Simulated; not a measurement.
# EuF2: which magnetic order is lowest

Aim: find out whether EuF2 carries moments, and which collinear order costs least.

Program: an electronic-structure code. Level of theory: LDA with U = 6 eV on Eu f; plane-wave spin-polarised DFT, collinear, default PAW files, self-consistent single point. Results are calculated unless marked as measured.

The database entry behind the starting cell differs from later determinations by our own check (about 0.8 % short), so it need not match the best structure at ambient conditions.

## (1) Set-up

Symmetry: Fm-3m, No. 225, cubic system. Conventional cell: a = 5.796 Å, b = 5.796 Å, c = 5.796 Å, α = 90.00°, β = 90.00°, γ = 90.00°. Nearest to Eu lie 8 F at 2.51 Å. Nearest to F lie 4 Eu at 2.51 Å. Farther neighbours and most contacts between anions are not listed.

## (2) Order 1, typed as ferro +

The first start has every moment pointing the same way.

Contents of input.yaml:

```yaml
crystal:
  lattice:
    - [0.0, 2.898, 2.898]
    - [2.898, 0.0, 2.898]
    - [2.898, 2.898, 0.0]
  atoms:
    - { symbol: Eu, position: [0.0, 0.0, 0.0], spin: 7.0 }
    - { symbol: F, position: [0.25, 0.25, 0.25] }
    - { symbol: F, position: [0.75, 0.75, 0.75] }
magnetization:
  spin_polarized: true
kpoints:
  mp_grid: { grid: [8, 8, 8] }
hamiltonian:
  xc: lda
  hubbard:
    sites: [{ species: Eu, l: f, u_eff: 6.0 }]
    projectors: ortho-atomic
scf:
  occupations: { method: fermi_dirac, width: 0.05 }
  lower_state_search: "off"
checkpoint:
  write: ground.run
  compress: false
  write_wavefunctions: false
  write_every: 100000
```

Launch:

```console
$ dft run input.yaml --threads 4 --pin off --max-ram 8192MiB --backend cpu --events-out ev --progress --plain --runs-dir out
```

Numbers of over 12 decimals in the logs are rounded to 6 here.

Output:

```text
Engine: dft, aarch64-unknown-linux-gnu
Pseudopotentials: kind: paw
Pseudopotential: Eu, paw, valence charge 17, recommended cutoff 420 eV (normal), Eu.paw
Pseudopotential: F, paw, valence charge 7, recommended cutoff 420 eV (normal), F.paw
Functional definition: SPW92
  exchange = slater_x
  correlation = pw_c
Crystal: 3 atoms, lattice volume = 48.677 Å³
Basis set: ecut = 420 eV, 941 PW (Γ)
Bands: 23, of which v1, the nominal top of the filled ones, is band 16 counted from 1 (15 counted from 0)
Symmetry: 48 space group operations
Space group: Fm-3m (ITA 225), of the structure as read, at distance tolerance 3.7e-5 Å
Magnetic group: BNS 225.116 (UNI 1618), of the structure as read, at distance tolerance 3.7e-5 Å
k-points: 29 of 512
Non-local potential: Eu, projectors of the file, l = 0: 3, l = 1: 2, l = 2: 2, l = 3: 3
Non-local potential: F, projectors of the file, l = 0: 2, l = 1: 2, l = 2: 1
PAW form: soft (Blöchl's): semilocal exchange-correlation on the pseudo side does not see the compensation charge
PAW frozen core: Eu, regenerated for the run's functional, and the local potential with it (the file was generated under x = pbe(κ = 0.804, μ = 0.219515), c = pbe(β = 0.066725))
PAW frozen core: F, regenerated for the run's functional, and the local potential with it (the file was generated under x = pbe(κ = 0.804, μ = 0.219515), c = pbe(β = 0.066725))
PAW one-centre angular grid: Eu, 590 points (default); XC on 64 Gauss nodes
PAW one-centre angular grid: F, 110 points (default); XC on 64 Gauss nodes
Initial density: superposition of atomic densities (chi_scale 0.1, normalization cell)
Starting moments: Σ|m| = 7 μB on 1 of 3 sites
Initial wavefunctions: pseudopotential atomic-orbital guess
Functional: x = slater, c = lda
SCF iter   1: F=—  HF=-10158.215850 eV  |F-HF|=—  |Δ(HF+E_count)|=         —  Δρ=3.05e-1 (↑3.05e-1 ↓2.25e-1)  dr2=5.44e0  dr2_m=3.06e1  M=7.000 μB ∫|m|=7.165 μB  β_m=1.00  ethr=3.10e-3  ⟨swp⟩=5.6  Hψ=5044  notcnv=0
preconditioner: auto → none  [insulator: Δε(μ)=4.509 eV  Ē_g=16.067 eV  σ=0.050 eV  W_gap=1.00  n_scr=14 (ndim 8)  ℏωp=28.7 eV  f_vac=0.000  D(μ)=0.00/eV (n_scr^D=0)  ε∞_Penn≈4.2]
SCF iter   2: F=—  HF=-10150.274356 eV  |F-HF|=—  |Δ(HF+E_count)|=    7.94e0  Δρ=4.58e-2 (↑4.58e-2 ↓2.31e-2)  dr2=5.52e-1  dr2_m=4.35e-1  M=7.000 μB ∫|m|=7.102 μB  β_m=1.00  ethr=3.10e-3  ⟨swp⟩=3.4  Hψ=3824  notcnv=0  defer=63
SCF iter   3: F=—  HF=-10152.897343 eV  |F-HF|=—  |Δ(HF+E_count)|=    2.62e0  Δρ=1.41e-2 (↑1.41e-2 ↓8.91e-3)  dr2=1.15e-1  dr2_m=1.34e-2  M=7.000 μB ∫|m|=7.084 μB  β_m=1.00  ethr=1.78e-3  ⟨swp⟩=3.9  Hψ=3639  notcnv=0  defer=89
SCF iter   4: F=—  HF=-10155.966025 eV  |F-HF|=—  |Δ(HF+E_count)|=    3.07e0  Δρ=5.36e-3 (↑5.36e-3 ↓4.19e-3)  dr2=1.71e-3  dr2_m=9.78e-3  M=7.000 μB ∫|m|=7.074 μB  β_m=0.30  ethr=3.70e-4  ⟨swp⟩=4.0  Hψ=2981  notcnv=0  defer=91
SCF iter   5: F=—  HF=-10157.725726 eV  |F-HF|=—  |Δ(HF+E_count)|=    1.76e0  Δρ=6.11e-3 (↑3.31e-3 ↓6.11e-3)  dr2=3.93e-3  dr2_m=8.98e-3  M=7.000 μB ∫|m|=7.069 μB  β_m=0.30  ethr=5.52e-6  ⟨swp⟩=3.1  Hψ=3343  notcnv=0  defer=88
SCF iter   6: F=—  HF=-10158.328499 eV  |F-HF|=—  |Δ(HF+E_count)|=   6.03e-1  Δρ=5.59e-3 (↑3.05e-3 ↓5.59e-3)  dr2=4.42e-3  dr2_m=7.21e-3  M=7.000 μB ∫|m|=7.067 μB  β_m=0.30  ethr=5.52e-6  ⟨swp⟩=2.9  Hψ=2819  notcnv=0  defer=90
SCF iter   7: F=—  HF=-10158.585684 eV  |F-HF|=—  |Δ(HF+E_count)|=   2.57e-1  Δρ=5.06e-3 (↑5.06e-3 ↓3.44e-3)  dr2=1.50e-3  dr2_m=7.94e-3  M=7.000 μB ∫|m|=7.064 μB  β_m=0.30  ethr=5.52e-6  ⟨swp⟩=3.2  Hψ=2675  notcnv=0  defer=92
SCF iter   8: F=—  HF=-10158.708481 eV  |F-HF|=—  |Δ(HF+E_count)|=   1.23e-1  Δρ=3.74e-3 (↑3.74e-3 ↓2.82e-3)  dr2=4.13e-4  dr2_m=4.76e-3  M=7.000 μB ∫|m|=7.063 μB  β_m=0.30  ethr=4.84e-6  ⟨swp⟩=2.1  Hψ=2715  notcnv=0  defer=91
SCF iter   9: F=—  HF=-10158.771286 eV  |F-HF|=—  |Δ(HF+E_count)|=   6.28e-2  Δρ=2.56e-3 (↑2.09e-3 ↓2.56e-3)  dr2=1.25e-4  dr2_m=2.40e-3  M=7.000 μB ∫|m|=7.062 μB  β_m=0.30  ethr=1.33e-6  ⟨swp⟩=2.3  Hψ=2396  notcnv=0  defer=91
SCF iter  10: F=—  HF=-10158.801949 eV  |F-HF|=—  |Δ(HF+E_count)|=   3.07e-2  Δρ=2.05e-3 (↑1.76e-3 ↓2.05e-3)  dr2=4.61e-5  dr2_m=1.61e-3  M=7.000 μB ∫|m|=7.062 μB  β_m=0.30  ethr=4.02e-7  ⟨swp⟩=2.7  Hψ=2591  notcnv=0  defer=91
Mixer restart at iter 10: flushing history
spin-set hold released at iteration 10 (site moments contracting): the magnetisation degrees of freedom join the quasi-Newton model from the next iteration; the mixer history was flushed
SCF iter  11: F=—  HF=-10158.817086 eV  |F-HF|=—  |Δ(HF+E_count)|=   1.51e-2  Δρ=1.61e-3 (↑1.49e-3 ↓1.61e-3)  dr2=6.70e-6  dr2_m=1.07e-3  M=7.000 μB ∫|m|=7.061 μB  β_m=0.64  ethr=1.49e-7  ⟨swp⟩=2.2  Hψ=2464  notcnv=0  defer=91
SCF iter  12: F=—  HF=-10158.832575 eV  |F-HF|=—  |Δ(HF+E_count)|=   1.55e-2  Δρ=3.46e-4 (↑1.94e-4 ↓3.46e-4)  dr2=2.69e-5  dr2_m=2.75e-5  M=7.000 μB ∫|m|=7.061 μB  β_m=0.70  ethr=2.16e-8  ⟨swp⟩=3.1  Hψ=3168  notcnv=0  defer=90
SCF iter  13: F=—  HF=-10158.832611 eV  |F-HF|=—  |Δ(HF+E_count)|=   3.61e-5  Δρ=3.32e-4 (↑3.32e-4 ↓1.49e-4)  dr2=5.55e-5  dr2_m=1.31e-5  M=7.000 μB ∫|m|=7.061 μB  β_m=0.59  ethr=2.16e-8  ⟨swp⟩=3.2  Hψ=2873  notcnv=0  defer=90
SCF iter  14: F=—  HF=-10158.832592 eV  |F-HF|=—  |Δ(HF+E_count)|=   1.91e-5  Δρ=1.04e-4 (↑1.04e-4 ↓3.27e-5)  dr2=2.16e-6  dr2_m=2.03e-6  M=7.000 μB ∫|m|=7.061 μB  β_m=0.78  ethr=2.16e-8  ⟨swp⟩=2.3  Hψ=2234  notcnv=0  defer=90
SCF iter  15: F=—  HF=-10158.832592 eV  |F-HF|=—  |Δ(HF+E_count)|=   3.90e-7  Δρ=5.77e-5 (↑5.65e-5 ↓5.77e-5)  dr2=3.74e-6  dr2_m=1.51e-8  M=7.000 μB ∫|m|=7.061 μB  β_m=0.57  ethr=6.97e-9  ⟨swp⟩=2.0  Hψ=2152  notcnv=0  defer=91
iter 16 met the thresholds in force, and the SCF goes on: an eigenvalue changes by 0.59 meV, over its tolerance of 0.50 meV (output.eigenvalues, Limitations)
SCF iter  16: F=-10158.832591 eV  HF=-10158.832591 eV  |F-HF|=3.95e-8  |Δ(HF+E_count)|=   1.18e-6  Δρ=7.00e-6 (↑5.38e-6 ↓7.00e-6)  dr2=4.19e-8  dr2_m=7.31e-10  M=7.000 μB ∫|m|=7.061 μB  β_m=0.78  ethr=3.23e-10  ⟨swp⟩=6.4  Hψ=5847  notcnv=0
SCF iter  17: F=-10158.832591 eV  HF=-10158.832591 eV  |F-HF|=6.18e-11  |Δ(HF+E_count)|=   1.20e-8  Δρ=7.18e-7 (↑2.61e-7 ↓7.18e-7)  dr2=1.14e-10  dr2_m=8.36e-11  M=7.000 μB ∫|m|=7.061 μB  ethr=1.35e-10  ⟨swp⟩=1.1  Hψ=3686  notcnv=0
SCF 1 converged in 17 iterations: F = -10158.832591 eV  dr2 = 1.14e-10
  greatest PAW one-centre occupation: 1.000 electrons in one spin orbital (limit 2), on the Eu atom at site 0 (counted from 0), in its partial waves of l = 0
SCF converged after 17 iterations
an eigenvalue changed by more than its tolerance at an iteration that met the thresholds in force, so the SCF went on 1 time: the last check found none over its tolerance
Magnetization: 7.0000 μB (19.0000 up, 12.0000 down)
Absolute magnetization: 7.0608 μB (∫|ρ↑−ρ↓|, with the PAW one-centre terms)
Spin contamination: 0.0050 ħ² per cell (⟨S²⟩ above its minimum at these occupations)
Per-site moments (μB) at R_I (Å): [(6.768605, 1.035268), (-0.00485295, 1.035268), (-0.00485295, 1.035268)]
Free energy (F): -10158.832591 eV
Harris-Foulkes:  -10158.832591 eV  (|F-HF|=6.18e-11)
Internal energy: -10158.832591 eV  (E = F + TS)
E sigma→0 (E₀):  -10158.832591 eV
Fermi energy:    9.978626 eV
--- Per-component energies (eV) ---
  E_band       = -58.484484
  E_kinetic    = 759.121323
  E_local      = -3035.343893  (includes V_loc(G=0)·N_el)
  E_nonlocal   = 644.215536
  E_hartree    = 1183.662509
  E_xc         = -330.603069
  E_vxc        = -403.104899  (∫ρ·V_xc dr)
  E_hubbard    = 0.122393  (on-site DFT+U / exact-exchange correction)
  E_vhub       = -20.752807  (the Hubbard potential's part of the band-sum identity)
  E_paw        = -6570.439637  (= ΣΔE_a)
  E_vpaw       = -369.948594  (= ΣTr[D̂ρ^β])
  E_aug_tail   = 0.004094  (compensation charges beyond the density's cutoff)
  E_ewald      = -2810.933238
  E_core_change = 1.361392  (= ΣΔE_core)
  E_smearing   = -0.000000  (= −TS)
  E_closure    = 0.000000  (closes the sum)
  Σ components = -10158.832591   (vs F -10158.832591, Δ=0.00e0)
Occupation matrices written to <dir>
```

Wall time 2.2 s (4 threads of Arm Neoverse V1, shared host); peak memory 0.34 GiB.

Site moment by atom:

```tsv
atom	site moment (μB)
Eu1	6.77
F2	0.00
F3	0.00
```

The run ends ferromagnetic, with moments up to 6.77 μB.

## (3) Start 2: antiferro q=(0,1/2,1/2) +−

Wavevectors q are in fractions of the reciprocal vectors of the first cell as typed.

Now an order with opposed moments, at the same cutoff and smearing.

This order needs a doubled cell of 6 atoms.

input.yaml, the sections that differ from step 2:

```yaml
crystal:
  lattice:
    - [0.0, 2.898, 2.898]
    - [5.796, 0.0, 5.796]
    - [5.796, 2.898, 2.898]
  atoms:
    - { symbol: Eu, position: [0.0, 0.0, 0.0], spin: 7.0 }
    - { symbol: Eu, position: [0.0, 0.5, 0.0], spin: -7.0 }
    - { symbol: F, position: [0.25, 0.0, 0.25] }
    - { symbol: F, position: [0.25, 0.5, 0.25] }
    - { symbol: F, position: [0.75, 0.0, 0.75] }
    - { symbol: F, position: [0.75, 0.5, 0.75] }
kpoints:
  mp_grid: { grid: [8, 4, 8] }
# magnetization, hamiltonian, scf, checkpoint: as in step 2
```

Output:

```text
basis.fft_grid_basis auto: the FFT boxes are laid along the combinations [[1, 0, 0], [0, 1, -1], [-1, 0, 1]] of the cell's own vectors, 4.098, 4.098 and 5.796 Å long. The dense box has 30×30×40 points. Along the cell's own vectors, as sized, it would have 30×60×48, 2.40 times as many. basis.fft_grid_basis: typed keeps the cell's own vectors: state it where this run's energies or levels are differenced outside the engine with another run's, or held beside a run that keeps those vectors.
[...]
Crystal: 6 atoms, lattice volume = 97.354 Å³
Basis set: ecut = 420 eV, 1891 PW (Γ), FFT grids on a1, a2−a3, −a1+a3
Bands: 46, of which v1, the nominal top of the filled ones, is band 31 counted from 1 (30 counted from 0)
Symmetry: 16 space group operations
[...]
k-points: 39 of 256
[...]
Starting moments: Σ|m| = 14 μB on 2 of 6 sites
Starting magnetic order: antiferromagnet; a translation exchanges its spin sublattices: spin-degenerate at every k-point
[...]
SCF iter   1: F=—  HF=-20316.659723 eV  |F-HF|=—  |Δ(HF+E_count)|=         —  Δρ=2.68e-1 (↑2.68e-1 ↓2.68e-1)  dr2=1.09e1  dr2_m=6.11e1  M=0.000 μB ∫|m|=14.189 μB  β_m=1.00  ethr=3.10e-3  ⟨swp⟩=5.1  Hψ=5954  notcnv=0  defer=28
[...]
spin=Collinear: Resta preconditioning applied to the charge; magnetization (m = ρ↑ − ρ↓) channel mixes plain (no charge-response kernel on spin).
SCF iter   2: F=—  HF=-20300.593779 eV  |F-HF|=—  |Δ(HF+E_count)|=    1.61e1  Δρ=4.46e-2 (↑4.46e-2 ↓4.46e-2)  dr2=2.82e0  dr2_m=1.16e0  M=0.000 μB ∫|m|=14.125 μB  β_m=1.00  ethr=3.10e-3  ⟨swp⟩=3.0  Hψ=5009  notcnv=0  defer=319
[...]
SCF iter  13: F=-20317.665800 eV  HF=-20317.665800 eV  |F-HF|=5.15e-9  |Δ(HF+E_count)|=   1.90e-7  Δρ=2.55e-6 (↑2.55e-6 ↓2.55e-6)  dr2=8.63e-9  dr2_m=2.60e-9  M=0.000 μB ∫|m|=14.063 μB  ethr=1.61e-10  ⟨swp⟩=14.7  Hψ=9430  notcnv=0
SCF 1 converged in 13 iterations: F = -20317.665800 eV  dr2 = 8.63e-9
[...]
SCF converged after 13 iterations
Magnetization: 0.0000 μB (31.0000 up, 31.0000 down)
Absolute magnetization: 14.0643 μB (∫|ρ↑−ρ↓|, with the PAW one-centre terms)
[...]
Per-site moments (μB) at R_I (Å): [(6.768358, 1.035268), (-6.768358, 1.035268), (4.3733692127490245e-16, 1.035268), (-4.617081701323319e-16, 1.035268), (3.9536294472754444e-16, 1.035268), (-8.133512644418843e-16, 1.035268)]
Free energy (F): -20317.665800 eV
[...]
Internal energy: -20317.665800 eV  (E = F + TS)
E sigma→0 (E₀):  -20317.665800 eV
Fermi energy:    10.039829 eV
[...]
Occupation matrices written to <dir>
```

Elapsed: 4.3 s, on 4 threads; peak memory 0.61 GiB; 16 s of CPU time.

Site moment by atom:

```tsv
atom	site moment (μB)
Eu1	6.77
Eu2	-6.77
F3	0.00
F4	0.00
F5	0.00
F6	0.00
```

The run ends antiferromagnetic, with moments up to 6.77 μB, 0.103 meV an atom below the first run in free energy.

## (4) Start 3: antiferro q=(0,0,1/2) +−

The density is converged from the given moments; the state reached depends on that start.

This order needs a doubled cell of 6 atoms.

This run holds the same structure in another cell (b 8.197 → 4.098 Å, c 7.099 → 8.197 Å, α 30.0 → 60.0°, β 54.7 → 60.0°).

input.yaml, the sections that differ from step 3:

```yaml
crystal:
  lattice:
    - [0.0, 2.898, 2.898]
    - [2.898, 0.0, 2.898]
    - [5.796, 5.796, 0.0]
  atoms:
    - { symbol: Eu, position: [0.0, 0.0, 0.0], spin: 7.0 }
    - { symbol: Eu, position: [0.0, 0.0, 0.5], spin: -7.0 }
    - { symbol: F, position: [0.25, 0.25, 0.125] }
    - { symbol: F, position: [0.25, 0.25, 0.625] }
    - { symbol: F, position: [0.75, 0.75, 0.375] }
    - { symbol: F, position: [0.75, 0.75, 0.875] }
kpoints:
  mp_grid: { grid: [8, 8, 4] }
# magnetization, hamiltonian, scf, checkpoint: as in step 3
```

Output:

```text
[...]
Crystal: 6 atoms, lattice volume = 97.354 Å³
Basis set: ecut = 420 eV, 1901 PW (Γ)
Bands: 46, of which v1, the nominal top of the filled ones, is band 31 counted from 1 (30 counted from 0)
Symmetry: 12 space group operations
[...]
k-points: 35 of 256
[...]
Starting moments: Σ|m| = 14 μB on 2 of 6 sites
[...]
Per-site moments (μB) at R_I (Å): [(6.768396, 1.035268), (-6.768396, 1.035268), (-0.00238901, 1.035268), (0.00238901, 1.035268), (0.00238901, 1.035268), (-0.00238901, 1.035268)]
Free energy (F): -20317.665711 eV
[...]
Internal energy: -20317.665711 eV  (E = F + TS)
E sigma→0 (E₀):  -20317.665711 eV
Fermi energy:    10.039819 eV
[...]
Occupation matrices written to <dir>
[key lines of the parts left out:]
SCF converged after 13 iterations
Magnetization: 0.0000 μB (31.0000 up, 31.0000 down)
```

Wall time 4.2 s (4 threads); peak memory 0.6 GiB; 16 s of CPU time.

Site moment by atom:

```tsv
atom	site moment (μB)
Eu1	6.77
Eu2	-6.77
F3	0.00
F4	0.00
F5	0.00
F6	0.00
```

The run ends antiferromagnetic, with moments up to 6.77 μB, 0.0882 meV an atom below the first run in free energy.

## (5) Ranking

Lowest of the starts tried; no proof of the ground state. Ranking, by row:

```tsv
typed order	final state	order kept	energy over the lowest (meV an atom)	energy (meV a magnetic atom)	largest moment (μB)	net moment (μB a cell)	atoms
antiferro q=(0,1/2,1/2) +-	antiferromagnetic	yes	0	0	6.768	0	6
antiferro q=(0,0,1/2) +-	antiferromagnetic	yes	0.015	0.044	6.768	0	6
ferro +	ferromagnetic	yes	0.103	0.309	6.769	7	3
```

## (6) Against a Heisenberg model

Couplings from a run on the lowest state (constrained moments), the nearest shells, then any above a tenth of the largest J:

```tsv
pair	distance (Å)	mean J (meV)	range within the shell (meV)
Eu–Eu	4.10	-0.0224	0.040
Eu–Eu	5.80	-0.00207	0
Eu–Eu	7.10	1.3e-4	0
Eu–Eu	8.20	1.2e-4	0
Eu–Eu	9.16	1.0e-5	0
Eu–Eu	10.04	4.0e-5	0
```

With E = −Σ J e·e over ordered pairs, summed pair by pair out to 10.84 Å, the orders cost (meV a magnetic atom):

```tsv
typed order	self-consistent	from the couplings
antiferro q=(0,1/2,1/2) +-	0.0	0.0
antiferro q=(0,0,1/2) +-	0.0	0.3
ferro +	0.3	0.6
```

## (7) Outcome

```json
{"lowest state found": "antiferromagnetic (typed antiferro q=(0,1/2,1/2) +−)", "largest site moment in that state": "6.77 μB", "net moment a cell in that state": "0 μB", "next state": "antiferromagnetic, 0.0443 meV a magnetic atom higher"}
```

Of the runs that finished, the antiferromagnetic state from the start «antiferro q=(0,1/2,1/2) +−» lies lowest, with moments up to 6.77 μB, 0.044 meV a magnetic atom below the next, another antiferromagnetic state. The two lowest states lie so close that the mesh, the functional or spin–orbit coupling could swap them. The moments on Eu change by no more than 1 % between the orders, so they keep their size. The couplings rank the orders as the self-consistent runs do; the largest miss is 0.256 meV, on an order at 0.309 meV.

**Limits.** Only 3 distinct collinear end states were compared; further patterns, canted and longer-period orders are not in the ranking. The cell is a database entry; whether it is the phase that this substance takes at low temperature was not checked, so the results belong to this structure alone. The program's own search for lower states was off in the run that this rests on. The 4f shell is half filled, so it carries no orbital moment to first order.

[Logs and program files are shortened in this print: banners, set-up blocks, solver, clock and traceback lines can be left out without a mark of their own.]

[Logs are printed without paths, hosts, clocks, repeated set-up lines and the standing remarks that a program may print on its own settings, such as how far it seeks lower states.]

[Hosts, paths, dates, database ids (printed as entryN), source tags and the programs' standing remarks are cut or masked in the printed files.]

[Where a cell is said to come from a database of computed structures, the database is the Materials Project.]
